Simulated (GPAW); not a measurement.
Two runs on CsBr (Pm-3m).

The database entry behind the starting cell differs from later determinations by our own check (0.1 to 0.3 % short, probably kX units), so it need not match the best structure at ambient conditions.

```xyz
2
Lattice="4.2860 0.0000 0.0000 0.0000 4.2860 0.0000 0.0000 0.0000 4.2860" Properties=species:S:1:pos:R:3 pbc="T T T"
Cs    0.0000    0.0000    0.0000
Br    2.1430    2.1430    2.1430
```

The cell and positions come from the Crystallography Open Database and are kept as given unless a step says otherwise. Spin-orbit coupling is left out unless a run names it.

The first (GPAW, G0W0 on LDA, PAW, 4×4×4 mesh, 168 bands, screening to 96 eV, Godby-Needs plasmon pole) moved the gap on the mesh from 4.14 eV to 6.50 eV.

Question: What gap does the second give (GPAW, one-shot HSE06 on LDA, PAW, 4×4×4 mesh, static)?

5.62 eV, that is −0.88 eV from the first. A hybrid holds a fixed share of exchange, and no screening is computed.

Wall times in the study that this comes from, which may hold more runs than are used here (GPAW, CsBr, 2 atoms, cutoff 450 eV), all on 4 MPI ranks of Intel Xeon 6975P-C (Granite Rapids), shared host:

| run | level | k-mesh | bands | screening cutoff | frequencies | wall time |
| --- | --- | --- | --- | --- | --- | --- |
| SCF | LDA | 6×6×6 | – | – | – | 3.7 s |
| states at fixed density | LDA | 4×4×4 | 371 | – | – | 10 s |
| G0W0 | LDA | 4×4×4 | 168 | 96 eV | plasmon pole | 25 s |
| hybrid levels | HSE06 on LDA | 4×4×4 | – | – | – | 2.6 s |

Each time is that of one step. Some steps read the files of earlier runs, which need not all be listed here.

[Paths, hosts, dates, memory and timing lines, banners, echoed tables and standing remarks are left out of the program output.]

[Logs are printed without paths, hosts, clocks, repeated set-up lines and the standing remarks that a program may print on its own settings, such as how far it seeks lower states.]

[Runs of the session that timed out or met a known fault of the program may be left out.]

[Hosts, paths, dates, database ids (printed as entryN), source tags and the programs' standing remarks are cut or masked in the printed files.]
